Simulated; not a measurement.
## The substitutional impurity Li_Zn in ZnS (F-43m) at charge +1

One charge state (+1) of a substitutional impurity in ZnS (F-43m), run in a cell of 54 host atoms with 1 Zn taken out and 1 Li put in.

Main program and level: unnamed code; plane-wave PAW DFT, r2SCAN; relaxation and single points of a defect supercell at fixed charge in a uniform background.

## Step 1: Set-up

The cell holds 54 atoms: 26 Zn, 27 S and 1 Li. Its edges and angles: a = 11.435 Å, b = 11.435 Å, c = 11.435 Å, α = 60.0°, β = 60.0°, γ = 60.0°. It derives from ZnS (space group F-43m). Nearest the centre at fractional (0.667, 0.333, 0.667): Li47 at 0.00 Å, S22 at 2.33 Å, S40 at 2.33 Å, S24 at 2.33 Å, S28 at 2.33 Å, Zn11 at 3.81 Å, Zn51 at 3.81 Å, Zn43 at 3.81 Å. The cell carries charge +1.

Screening for the image-charge correction: ε∞ = 6.09, ε0 = 9.21, computed on the host (DFPT, PBEsol, on the r2SCAN cell), and a cell off the functional's own equilibrium shifts the ionic part.

The cell's shortest repeat is 11.4 Å.

## Step 2: Relaxation, r2SCAN

Each atom starts 0.05 Å or so off its site in a random direction: a symmetric start keeps its symmetry, and would miss off-centre moves and Jahn–Teller distortions. Forces are taken at one point at (¼, ¼, ¼). The cell holds 1 electron fewer than the neutral one, with a uniform background that keeps it neutral on the whole.

A first try with fixed occupations did not converge (132 cycles in all, 3.5 min). This run has a Fermi–Dirac width of 0.01 eV.

File qp1.relax_smeared/input.yaml:

```yaml
crystal:
  lattice:
    - [0.0, 8.08548368, 8.08548368]
    - [8.08548368, 0.0, 8.08548368]
    - [8.08548368, 8.08548368, 0.0]
  atoms:
    - { symbol: Zn, position: [0.0, 0.0, 0.0] }
    - { symbol: S, position: [0.25, 0.25, 0.25] }
    - { symbol: Zn, position: [0.0, 0.0, 0.33333333] }
    - { symbol: S, position: [0.25, 0.25, 0.58333333] }
    - { symbol: Zn, position: [0.0, 0.0, 0.66666667] }
    - { symbol: S, position: [0.25, 0.25, 0.91666667] }
    - { symbol: Zn, position: [0.0, 0.33333333, 0.0] }
    - { symbol: S, position: [0.25, 0.58333333, 0.25] }
    - { symbol: Zn, position: [0.0, 0.33333333, 0.33333333] }
    - { symbol: S, position: [0.25, 0.58333333, 0.58333333] }
    - { symbol: Zn, position: [0.0, 0.33333333, 0.66666667] }
    - { symbol: S, position: [0.25, 0.58333333, 0.91666667] }
    - { symbol: Zn, position: [0.0, 0.66666667, 0.0] }
    - { symbol: S, position: [0.25, 0.91666667, 0.25] }
    - { symbol: Zn, position: [0.0, 0.66666667, 0.33333333] }
    - { symbol: S, position: [0.25, 0.91666667, 0.58333333] }
    - { symbol: Zn, position: [0.0, 0.66666667, 0.66666667] }
    - { symbol: S, position: [0.25, 0.91666667, 0.91666667] }
    - { symbol: Zn, position: [0.33333333, 0.0, 0.0] }
    - { symbol: S, position: [0.58333333, 0.25, 0.25] }
    - { symbol: Zn, position: [0.33333333, 0.0, 0.33333333] }
    - { symbol: S, position: [0.58333333, 0.25, 0.58333333] }
    - { symbol: Zn, position: [0.33333333, 0.0, 0.66666667] }
    - { symbol: S, position: [0.58333333, 0.25, 0.91666667] }
    - { symbol: Zn, position: [0.33333333, 0.33333333, 0.0] }
    - { symbol: S, position: [0.58333333, 0.58333333, 0.25] }
    - { symbol: Zn, position: [0.33333333, 0.33333333, 0.33333333] }
    - { symbol: S, position: [0.58333333, 0.58333333, 0.58333333] }
    - { symbol: Zn, position: [0.33333333, 0.33333333, 0.66666667] }
    - { symbol: S, position: [0.58333333, 0.58333333, 0.91666667] }
    - { symbol: Zn, position: [0.33333333, 0.66666667, 0.0] }
    - { symbol: S, position: [0.58333333, 0.91666667, 0.25] }
    - { symbol: Zn, position: [0.33333333, 0.66666667, 0.33333333] }
    - { symbol: S, position: [0.58333333, 0.91666667, 0.58333333] }
    - { symbol: Zn, position: [0.33333333, 0.66666667, 0.66666667] }
    - { symbol: S, position: [0.58333333, 0.91666667, 0.91666667] }
    - { symbol: Zn, position: [0.66666667, 0.0, 0.0] }
    - { symbol: S, position: [0.91666667, 0.25, 0.25] }
    - { symbol: Zn, position: [0.66666667, 0.0, 0.33333333] }
    - { symbol: S, position: [0.91666667, 0.25, 0.58333333] }
    - { symbol: Zn, position: [0.66666667, 0.0, 0.66666667] }
    - { symbol: S, position: [0.91666667, 0.25, 0.91666667] }
    - { symbol: Zn, position: [0.66666667, 0.33333333, 0.0] }
    - { symbol: S, position: [0.91666667, 0.58333333, 0.25] }
    - { symbol: Zn, position: [0.66666667, 0.33333333, 0.33333333] }
    - { symbol: S, position: [0.91666667, 0.58333333, 0.58333333] }
    - { symbol: Li, position: [0.66666667, 0.33333333, 0.66666667] }
    - { symbol: S, position: [0.91666667, 0.58333333, 0.91666667] }
    - { symbol: Zn, position: [0.66666667, 0.66666667, 0.0] }
    - { symbol: S, position: [0.91666667, 0.91666667, 0.25] }
    - { symbol: Zn, position: [0.66666667, 0.66666667, 0.33333333] }
    - { symbol: S, position: [0.91666667, 0.91666667, 0.58333333] }
    - { symbol: Zn, position: [0.66666667, 0.66666667, 0.66666667] }
    - { symbol: S, position: [0.91666667, 0.91666667, 0.91666667] }
  host:
    repeats: [3, 3, 3]
    atoms:
      - { symbol: Zn, position: [0.0, 0.0, 0.0] }
      - { symbol: S, position: [0.75, 0.75, 0.75] }
total_charge: 1
basis:
  ecutwfc: 500
  xc_grid: 2
hamiltonian:
  xc: r2scan
  pseudopotentials: { kind: paw, paw: { folder: soft_1 } }
kpoints:
  mp_grid: { grid: [1, 1, 1], shift: [0.25, 0.25, 0.25] }
scf:
  occupations: { method: fermi_dirac, width: 0.01 }
  max_iter: 60
output:
  forces: true
  charged_corrections:
    epsilon: 6.09
    static_epsilon: 9.21
    defect_position: [0.666667, 0.333333, 0.666667]
relax:
  f_tol: 0.02
  max_steps: 80
  random_displacement: { amplitude: 0.05, seed: 5760 }
checkpoint:
  write: "../qp1.relax_smeared.run"
  compress: false
  write_wavefunctions: true
  write_every: 100000
```

On the command line:

```sh
$ dft run input.yaml --threads 4 --pin off --max-ram 15073MiB --backend cpu --events-out ev --progress --plain --runs-dir out
```

Numbers of over 12 decimals in the logs are rounded to 6 here.

Output:

```text
[... repeated set-up lines and file paths are left out, and long positions are rounded to six places ...]
Engine: dft, aarch64-unknown-linux-gnu
Pseudopotentials: kind: paw
Pseudopotential: Zn, paw, valence charge 12, recommended cutoff 500 eV (meta_gga), soft_1/Zn.paw
Pseudopotential: S, paw, valence charge 6, recommended cutoff 500 eV (meta_gga), soft_1/S.paw
Pseudopotential: Li, paw, valence charge 3, recommended cutoff 500 eV (meta_gga), soft_1/Li.paw
Functional definition: r2SCAN
  parameter k0 = 0.174
  parameter k1 = 0.065
  parameter a1 = 4.9479
  exchange = r2scan_x(k0 = k0, k1 = k1, a1 = a1)
  correlation = r2scan_c
Crystal: 54 atoms, lattice volume = 1057.178 Å³
Basis set: ecut = 500 eV, 26813 PW (Γ), exchange–correlation on 180×180×180 points (8 copies of the dense FFT grid, shifted against one another)
Bands: 292, of which v1, the nominal top of the filled ones, is band 238 counted from 1 (237 counted from 0)
Symmetry: 1 space group operations
k-points: 1
Non-local potential: Zn, projectors of the file, l = 0: 2, l = 1: 2, l = 2: 3, l = 3: 1
Non-local potential: S, projectors of the file, l = 0: 2, l = 1: 2, l = 2: 1
Non-local potential: Li, projectors of the file, l = 0: 3, l = 1: 2, l = 2: 1
PAW form: soft (Blöchl's): semilocal exchange-correlation on the pseudo side does not see the compensation charge
PAW frozen core: Zn, regenerated for the run's functional (the file was generated under x = pbe(κ = 0.804, μ = 0.219515), c = pbe(β = 0.066725))
PAW frozen core: S, regenerated for the run's functional (the file was generated under x = pbe(κ = 0.804, μ = 0.219515), c = pbe(β = 0.066725))
PAW one-centre angular grid: Zn, 590 points (default); XC on 160 Gauss nodes
PAW one-centre angular grid: S, 302 points (default); XC on 160 Gauss nodes
PAW one-centre angular grid: Li, 302 points (default); XC on 295 of its mesh's 2161 points in the sphere
Initial density: superposition of atomic densities (chi_scale 0.1, normalization cell, long waves kept (reshape's long-wave potential 0.06 eV rms))
Initial wavefunctions: pseudopotential atomic-orbital guess
Functional: x = r2scan, c = r2scan; τ floored in thin density (d = 2e-4 eV/Å³)
SCF iter   1: F=—  HF=-111187.878311 eV  |F-HF|=—  |Δ(HF+E_count)|=         —  Δρ=6.16e-2  dr2=2.25e1  dr2_τ=3.75e-1  ethr=3.10e-3  ⟨swp⟩=6.0  Hψ=1309  notcnv=0  defer=35
preconditioner: auto → Kerker (q_TF=auto, 2.389 Å⁻¹)  [metal: Δε(μ)=0.004 eV  Ē_g=11.906 eV  σ=0.010 eV  W_gap=0.11  n_scr=258 (ndim 8)  ℏωp=24.9 eV  f_vac=0.000  D(μ)=98.80/eV (n_scr^D=1242)]
SCF iter   2: F=—  HF=-111184.480713 eV  |F-HF|=—  |Δ(HF+E_count)|=    3.40e0  Δρ=2.03e-2  dr2=4.64e0  dr2_τ=5.46e-2  ethr=3.10e-3  ⟨swp⟩=2.0  Hψ=555  notcnv=0  defer=45
SCF iter   3: F=—  HF=-111184.414027 eV  |F-HF|=—  |Δ(HF+E_count)|=   6.67e-2  Δρ=1.43e-2  dr2=2.24e0  dr2_τ=1.37e-2  ethr=9.75e-4  ⟨swp⟩=2.0  Hψ=555  notcnv=0  defer=45
SCF iter   4: F=—  HF=-111184.289334 eV  |F-HF|=—  |Δ(HF+E_count)|=   1.25e-1  Δρ=5.85e-3  dr2=4.45e-1  dr2_τ=2.50e-3  ethr=4.71e-4  ⟨swp⟩=7.0  Hψ=479  notcnv=0  defer=45
SCF iter   5: F=—  HF=-111184.286303 eV  |F-HF|=—  |Δ(HF+E_count)|=   3.03e-3  Δρ=2.44e-3  dr2=7.09e-2  dr2_τ=6.61e-4  ethr=9.34e-5  ⟨swp⟩=6.0  Hψ=588  notcnv=0  defer=44
SCF iter   6: F=—  HF=-111184.290646 eV  |F-HF|=—  |Δ(HF+E_count)|=   4.34e-3  Δρ=1.14e-3  dr2=2.69e-2  dr2_τ=1.35e-4  ethr=1.49e-5  ⟨swp⟩=4.0  Hψ=476  notcnv=0  defer=44
SCF iter   7: F=—  HF=-111184.288450 eV  |F-HF|=—  |Δ(HF+E_count)|=   2.20e-3  Δρ=1.20e-3  dr2=1.43e-2  dr2_τ=1.35e-4  ethr=5.66e-6  ⟨swp⟩=5.0  Hψ=478  notcnv=0  defer=44
SCF iter   8: F=—  HF=-111184.284656 eV  |F-HF|=—  |Δ(HF+E_count)|=   3.79e-3  Δρ=3.28e-4  dr2=2.93e-3  dr2_τ=1.47e-5  ethr=3.00e-6  ⟨swp⟩=2.0  Hψ=468  notcnv=0  defer=44
SCF iter   9: F=—  HF=-111184.285368 eV  |F-HF|=—  |Δ(HF+E_count)|=   7.13e-4  Δρ=1.43e-4  dr2=7.26e-4  dr2_τ=7.01e-6  ethr=6.15e-7  ⟨swp⟩=2.0  Hψ=503  notcnv=0  defer=44
SCF iter  10: F=—  HF=-111184.285326 eV  |F-HF|=—  |Δ(HF+E_count)|=   4.19e-5  Δρ=1.35e-4  dr2=1.96e-4  dr2_τ=2.01e-6  ethr=1.53e-7  ⟨swp⟩=2.0  Hψ=459  notcnv=0  defer=44
SCF iter  11: F=—  HF=-111184.285324 eV  |F-HF|=—  |Δ(HF+E_count)|=   2.46e-6  Δρ=1.09e-4  dr2=8.26e-5  dr2_τ=6.68e-7  ethr=4.12e-8  ⟨swp⟩=2.0  Hψ=459  notcnv=0  defer=44
SCF iter  12: F=—  HF=-111184.285299 eV  |F-HF|=—  |Δ(HF+E_count)|=   2.52e-5  Δρ=1.79e-5  dr2=1.15e-5  dr2_τ=9.46e-8  ethr=1.74e-8  ⟨swp⟩=2.0  Hψ=459  notcnv=0  defer=44
SCF iter  13: F=-111184.285295 eV  HF=-111184.285299 eV  |F-HF|=3.51e-6  |Δ(HF+E_count)|=   1.40e-7  Δρ=1.67e-5  dr2=4.19e-6  dr2_τ=3.78e-8  ethr=2.10e-9  ⟨swp⟩=4.0  Hψ=985  notcnv=0
SCF 1 converged in 13 iterations: F = -111184.285295 eV  dr2 = 4.19e-6
  greatest PAW one-centre occupation: 0.999 electrons in one spin orbital (limit 2), on the Li atom at site 46 (counted from 0), in its partial waves of l = 0
relax step   1: F+E_penalty+E_count = -111184.28529544 eV  Δ(F+E_penalty+E_count) = +0.000e0 eV  max|allowed force component| = 7.975e-1 eV/Å  Δτ_max = 0.0000 Å  (13 SCF iters, dr2 threshold 1.00e-5 eV, accepted)
[... the SCF cycles and remarks between the steps are left out from here to the last step ...]
relax step   2: F+E_penalty+E_count = -111184.73195347 eV  Δ(F+E_penalty+E_count) = -4.467e-1 eV  max|allowed force component| = 3.881e-1 eV/Å  Δτ_max = 0.0627 Å  (10 SCF iters, dr2 threshold 3.97e-5 eV, accepted)
relax step   3: F+E_penalty+E_count = -111184.90172115 eV  Δ(F+E_penalty+E_count) = -1.698e-1 eV  max|allowed force component| = 3.296e-2 eV/Å  Δτ_max = 0.0551 Å  (12 SCF iters, dr2 threshold 9.41e-6 eV, accepted)
relax step   4: F+E_penalty+E_count = -111184.90232306 eV  Δ(F+E_penalty+E_count) = -6.019e-4 eV  max|allowed force component| = 4.504e-2 eV/Å  Δτ_max = 0.0171 Å  (15 SCF iters, accepted)
relax step   5: F+E_penalty+E_count = -111184.90197801 eV  Δ(F+E_penalty+E_count) = +3.450e-4 eV  max|allowed force component| = 4.418e-2 eV/Å  Δτ_max = 0.0142 Å  (15 SCF iters, rejected (line search))
SCF iter   1: F=—  HF=-111184.899272 eV  |F-HF|=—  |Δ(HF+E_count)|=         —  Δρ=4.48e-4  dr2=1.36e-3  dr2_τ=4.58e-3  ethr=2.52e-6  ⟨swp⟩=6.0  Hψ=910  notcnv=0  defer=44
SCF iter   2: F=—  HF=-111184.902990 eV  |F-HF|=—  |Δ(HF+E_count)|=   3.72e-3  Δρ=1.98e-4  dr2=6.95e-4  dr2_τ=1.71e-5  ethr=2.86e-7  ⟨swp⟩=3.0  Hψ=585  notcnv=0  defer=44
SCF iter   3: F=—  HF=-111184.902808 eV  |F-HF|=—  |Δ(HF+E_count)|=   1.83e-4  Δρ=6.70e-5  dr2=1.14e-4  dr2_τ=9.73e-7  ethr=1.46e-7  ⟨swp⟩=2.0  Hψ=459  notcnv=0  defer=44
SCF iter   4: F=—  HF=-111184.902814 eV  |F-HF|=—  |Δ(HF+E_count)|=   6.75e-6  Δρ=5.79e-5  dr2=7.08e-5  dr2_τ=4.14e-7  ethr=2.40e-8  ⟨swp⟩=3.0  Hψ=575  notcnv=0  defer=44
SCF iter   5: F=—  HF=-111184.903449 eV  |F-HF|=—  |Δ(HF+E_count)|=   6.35e-4  Δρ=3.26e-5  dr2=5.21e-5  dr2_τ=1.41e-7  ethr=1.49e-8  ⟨swp⟩=3.0  Hψ=520  notcnv=0  defer=44
SCF iter   6: F=—  HF=-111184.903450 eV  |F-HF|=—  |Δ(HF+E_count)|=   8.08e-7  Δρ=3.54e-5  dr2=3.55e-5  dr2_τ=1.11e-7  ethr=1.09e-8  ⟨swp⟩=1.0  Hψ=248  notcnv=0  defer=44
SCF iter   7: F=—  HF=-111184.903445 eV  |F-HF|=—  |Δ(HF+E_count)|=   5.39e-6  Δρ=1.55e-5  dr2=7.97e-6  dr2_τ=5.38e-8  ethr=7.46e-9  ⟨swp⟩=2.0  Hψ=487  notcnv=0  defer=44
SCF iter   8: F=—  HF=-111184.903444 eV  |F-HF|=—  |Δ(HF+E_count)|=   6.36e-7  Δρ=1.20e-5  dr2=3.66e-6  dr2_τ=2.86e-8  ethr=1.67e-9  ⟨swp⟩=1.0  Hψ=248  notcnv=0  defer=44
SCF iter   9: F=—  HF=-111184.903444 eV  |F-HF|=—  |Δ(HF+E_count)|=   3.35e-9  Δρ=9.84e-6  dr2=1.81e-6  dr2_τ=1.59e-8  ethr=7.69e-10  ⟨swp⟩=2.0  Hψ=285  notcnv=0  defer=44
SCF iter  10: F=—  HF=-111184.903444 eV  |F-HF|=—  |Δ(HF+E_count)|=   1.52e-7  Δρ=5.62e-6  dr2=5.52e-7  dr2_τ=3.94e-9  ethr=3.81e-10  ⟨swp⟩=2.0  Hψ=463  notcnv=0  defer=44
SCF iter  11: F=—  HF=-111184.903444 eV  |F-HF|=—  |Δ(HF+E_count)|=   3.81e-9  Δρ=2.94e-6  dr2=2.40e-7  dr2_τ=1.12e-9  ethr=1.16e-10  ⟨swp⟩=2.0  Hψ=487  notcnv=0  defer=44
SCF iter  12: F=—  HF=-111184.903444 eV  |F-HF|=—  |Δ(HF+E_count)|=   1.25e-8  Δρ=2.21e-6  dr2=1.66e-7  dr2_τ=4.00e-10  ethr=5.03e-11  ⟨swp⟩=1.0  Hψ=248  notcnv=0  defer=44
SCF iter  13: F=—  HF=-111184.903444 eV  |F-HF|=—  |Δ(HF+E_count)|=   1.45e-8  Δρ=1.66e-6  dr2=1.01e-7  dr2_τ=2.07e-10  ethr=3.48e-11  ⟨swp⟩=1.0  Hψ=248  notcnv=0  defer=44
SCF iter  14: F=-111184.903444 eV  HF=-111184.903444 eV  |F-HF|=3.72e-8  |Δ(HF+E_count)|=   9.84e-9  Δρ=1.34e-6  dr2=4.04e-8  dr2_τ=2.44e-10  ethr=2.10e-11  ⟨swp⟩=4.0  Hψ=852  notcnv=0
SCF 6 converged in 14 iterations: F = -111184.903444 eV  dr2 = 4.04e-8
relax step   6: F+E_penalty+E_count = -111184.90344390 eV  Δ(F+E_penalty+E_count) = -1.121e-3 eV  max|allowed force component| = 6.264e-3 eV/Å  Δτ_max = 0.0069 Å  (14 SCF iters, accepted)
NSCF: frozen V_eff on 1 k-points
the band table was solved once a step of the walk had ended and its energy, with any forces and stress, was formed, with the checks that follow a solve (1208 applications of the Hamiltonian). They found nothing against the state; [...]
iter 1 solved again at ethr=8.46e-12 eV; its pass at ethr=3.10e-3 eV (dr2=4.02e-8 eV) is discarded
SCF iter   1: F=—  HF=-111184.903444 eV  |F-HF|=—  |Δ(HF+E_count)|=         —  Δρ=1.33e-6  dr2=4.04e-8  dr2_τ=2.45e-10  ethr=8.46e-12  ⟨swp⟩=1.0  Hψ=811  notcnv=0
SCF iter   2: F=-111184.903444 eV  HF=-111184.903444 eV  |F-HF|=3.30e-8  |Δ(HF+E_count)|=  5.82e-10  Δρ=1.36e-6  dr2=3.37e-8  dr2_τ=1.97e-10  ethr=8.46e-12  ⟨swp⟩=4.0  Hψ=982  notcnv=0
SCF 7 converged in 2 iterations: F = -111184.903444 eV  dr2 = 3.37e-8
NSCF: frozen V_eff on 1 k-points
the band table was solved once a step of the walk had ended and its energy, with any forces and stress, was formed, with the checks that follow a solve (896 applications of the Hamiltonian). They found nothing against the state; [...]
SCF converged after 2 iterations
Free energy (F): -111184.903444 eV
Harris-Foulkes:  -111184.903444 eV  (|F-HF|=3.30e-8)
Internal energy: -111184.875718 eV  (E = F + TS)
E sigma→0 (E₀):  -111184.889581 eV
Entropy (-TS):   -0.027726 eV (-0.513 meV/atom)
Fermi energy:    5.391402 eV
--- Per-component energies (eV) ---
  E_band       = -198.779928
  E_kinetic    = 6660.361389
  E_local      = -59906.266812  (includes V_loc(G=0)·N_el)
  E_nonlocal   = 22383.207584
  E_hartree    = 22924.619155
  E_xc         = -4085.519481
  E_vxc        = -3740.162209  (∫ρ·V_xc dr)
  E_paw        = -66502.458770  (= ΣΔE_a)
  E_vpaw       = -11626.934150  (= ΣTr[D̂ρ^β])
  E_aug_tail   = 0.001910  (compensation charges beyond the density's cutoff)
  E_vtau       = 181.770561  (kinetic-family band-sum trace: ∫τ·v_τ [+ j·A + Jᵃ·Aᵃ] dr)
  E_ewald      = -32651.108954
  E_core_change = -7.711740  (= ΣΔE_core)
  E_smearing   = -0.027726  (= −TS)
  E_closure    = -0.000000  (closes the sum)
  E_deformation_potential = 11.848052  (in the stress; not in F)
  Σ components = -111184.903444   (vs F -111184.903444, Δ=0.00e0)
--- Forces (eV/Å), atoms counted from 1 ---
  atom   1  Zn     0.00043216    -0.00005188     0.00050432
  atom   2  S     -0.00148407     0.00046564    -0.00185729
  [... 8 atoms left out ...]
  atom  11  Zn     0.00068657    -0.00087572    -0.00072788
  [... 10 atoms left out ...]
  atom  22  S      0.00253188     0.00007845     0.00145162
  [... 1 atom left out ...]
  atom  24  S      0.00625754     0.00131785    -0.00156608
  atom  25  Zn    -0.00188744     0.00143366     0.00030657
  [... 2 atoms left out ...]
  atom  28  S      0.00167067    -0.00292953    -0.00041721
  [... 6 atoms left out ...]
  atom  35  Zn     0.00040564     0.00183521     0.00092983
  [... 4 atoms left out ...]
  atom  40  S     -0.00260698     0.00292982     0.00131604
  [... 2 atoms left out ...]
  atom  43  Zn    -0.00411191    -0.00184399    -0.00211932
  [... 3 atoms left out ...]
  atom  47  Li    -0.00390989    -0.00263245    -0.00256614
  [... 5 atoms left out ...]
  atom  53  Zn     0.00082257     0.00022142    -0.00185207
  [... 1 atom left out ...]
  max |Σ_I F_I| component: 4.41e-4 eV/Å
--- Charged-cell corrections in eV (Makov–Payne, q = +1.000 e, ε = 9.210) ---
  F (periodic)     = -111184.903444  (uncorrected; the corrections below are reported, never added to it)
  E_corr1          = +0.221642  (monopole, q²α_M/2εL)
  F Makov-Payne    = -111184.681802  (F + E_corr1; no measured alignment; for a localised charge, not one spread in a band: unchecked)
  no potential alignment in this run, which stands beside a crystal: run the host's input off dft write-host-input, and read the two finished runs by dft place-levels (neither reads a slab, a wire or a sheet, whose cell leaves a vacuum)
--- Band table (eV) ---
  k-point 0: bands = ["-39.7639", "-8.2167", "-7.8400", "-7.6486", [... 284 left out ...] "12.5612", "12.7899", "12.7900", "12.8945"]
--- Relaxed structure (6 steps of the walk, 5 accepted, 0 SCFs on fresh bases) ---
  F+E_penalty+E_count = -111184.90344390 eV   max|allowed force component| = 6.264e-3 eV/Å
  atoms:
    - { symbol: Zn, position: [-0.000974, 1.2170949644270109e-5, -0.000254] }
    - { symbol: S, position: [0.249912, 0.249951, 0.250649] }
    [... 8 atoms left out ...]
    - { symbol: Zn, position: [-0.000160, 0.331243, 0.665329] }
    [... 10 atoms left out ...]
    - { symbol: S, position: [0.583173, 0.249817, 0.583936] }
    [... 1 atom left out ...]
    - { symbol: S, position: [0.581430, 0.248039, 0.922428] }
    - { symbol: Zn, position: [0.335481, 0.331412, 1.2438042270523919e-5] }
    [... 2 atoms left out ...]
    - { symbol: S, position: [0.581398, 0.588397, 0.582088] }
    [... 6 atoms left out ...]
    - { symbol: Zn, position: [0.335458, 0.665946, 0.665391] }
    [... 4 atoms left out ...]
    - { symbol: S, position: [0.921648, 0.248044, 0.582116] }
    [... 2 atoms left out ...]
    - { symbol: Zn, position: [0.664606, 0.331329, 0.000621] }
    [... 3 atoms left out ...]
    - { symbol: Li, position: [0.666975, 0.333764, 0.667815] }
    [... 5 atoms left out ...]
    - { symbol: Zn, position: [0.664670, 0.666511, 0.665299] }
    [... 1 atom left out ...]
```

It took 3.7 min on 4 threads of Arm Neoverse V2, shared host; peak memory 2.8 GiB.

Relaxation path:

| step | energy less that of the first step (eV) | largest force component (eV/Å) |
| --- | --- | --- |
| 1 | 0.0000 | 0.7975 |
| 2 | -0.4467 | 0.3881 |
| 3 | -0.6164 | 0.0330 |
| 4 | -0.6170 | 0.0450 |
| 5 | -0.6167 | 0.0442 |
| 6 | -0.6181 | 0.0063 |

Relaxation step 5 was tried and not accepted.

The atoms that moved most (Å, from the sites as typed, ahead of the random displacement, the mean shift of all atoms taken out):

| atom | dx | dy | dz | length |
| --- | --- | --- | --- | --- |
| S28 | 0.029 | -0.028 | 0.029 | 0.050 |
| S24 | 0.029 | 0.029 | -0.027 | 0.049 |
| S40 | -0.027 | 0.028 | 0.028 | 0.049 |
| Zn45 | 0.018 | 0.018 | -0.032 | 0.041 |
| Zn41 | 0.018 | -0.031 | 0.018 | 0.040 |
| Zn29 | -0.031 | 0.017 | 0.018 | 0.040 |
| Zn11 | -0.030 | -0.014 | -0.014 | 0.036 |
| Zn53 | -0.014 | -0.029 | -0.013 | 0.035 |

The largest force component ends at 0.0063 eV/Å, within the tolerance of 0.02 eV/Å. The energy fell by 0.62 eV, counted from the randomly displaced start.

Neighbours of Li47 at the end:

| atom | distance (Å) |
| --- | --- |
| S22 | 2.349 |
| S24 | 2.377 |
| S28 | 2.377 |
| S40 | 2.378 |
| Zn53 | 3.777 |
| Zn11 | 3.778 |
| Zn43 | 3.778 |
| Zn25 | 3.795 |
| Zn35 | 3.795 |
| Zn51 | 3.795 |
| Zn37 | 3.795 |
| Zn9 | 3.796 |
| Zn5 | 3.796 |
| Zn29 | 3.801 |
| Zn45 | 3.801 |
| Zn41 | 3.801 |

[end of part 1 of 2]

[Logs are printed without paths, hosts, clocks, repeated set-up lines and the standing remarks that a program may print on its own settings, such as how far it seeks lower states.]

[Hosts, paths, dates, database ids (printed as entryN), source tags and the programs' standing remarks are cut or masked in the printed files.]

[A defect's name tells the site on which it was built; relaxed atoms can leave that site.]

[For some hosts the program warned that the k-mesh of the response run may be too coarse for force constants and the static dielectric constant; such warnings are not shown here.]
